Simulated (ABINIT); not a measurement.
An input for ABINIT 10.8.3 (P2Ru (Pnnm)):

```
acell 3*1.0 Angstrom
rprim 
  5.116900000000 0.000000000000 0.000000000000
  0.000000000000 5.891500000000 0.000000000000
  0.000000000000 0.000000000000 2.870900000000
ntypat 2
znucl 15 44
natom 6
typat 1 1 1 1 2 2
xred 
  0.161700000000 0.372700000000 0.000000000000
  0.838300000000 0.627300000000 0.000000000000
  0.661700000000 0.127300000000 0.500000000000
  0.338300000000 0.872700000000 0.500000000000
  0.000000000000 -0.000000000000 0.000000000000
  0.500000000000 0.500000000000 0.500000000000
pp_dirpath "pseudos"
pseudos "P.upf, Ru.upf"
ecut 40
ngkpt 2 2 4
nshiftk 1
shiftk 0 0 0
kptopt 1
chksymbreak 0
iscf -2
irdden 1
istwfk *1
nband 85
nbdbuf 6
tolwfr 1e-09
nstep 60
prtvol 0
indata_prefix "in"
outdata_prefix "out"
tmpdata_prefix "tmp"
```

```sh
OMP_NUM_THREADS=1 mpirun -n 8 abinit run.abi > log
```

Q: Estimate wall time and host memory on 8 MPI ranks of Intel Xeon 6975P-C (Granite Rapids), shared host.

It took 31 s; on shared hardware allow 16 s to 62 s. Peak host memory was 0.75 GiB.

[Paths, hosts, dates, memory and timing lines, banners, echoed tables and standing remarks are left out of the program output.]

[Logs are printed without paths, hosts, clocks, repeated set-up lines and the standing remarks that a program may print on its own settings, such as how far it seeks lower states.]

[Runs of the session that timed out or met a known fault of the program may be left out.]

[Hosts, paths, dates, database ids (printed as entryN), source tags and the programs' standing remarks are cut or masked in the printed files.]

[G0W0 gaps are taken among the corrected bands and points alone; a level outside them can change the order at an edge.]

[Where the unnamed code stands beside ABINIT at settings called matched, ABINIT's density can come from a denser mesh and the files from another edition; pairs whose starting gaps differed by over 0.03 eV were left out, so agreement reads better than it is.]
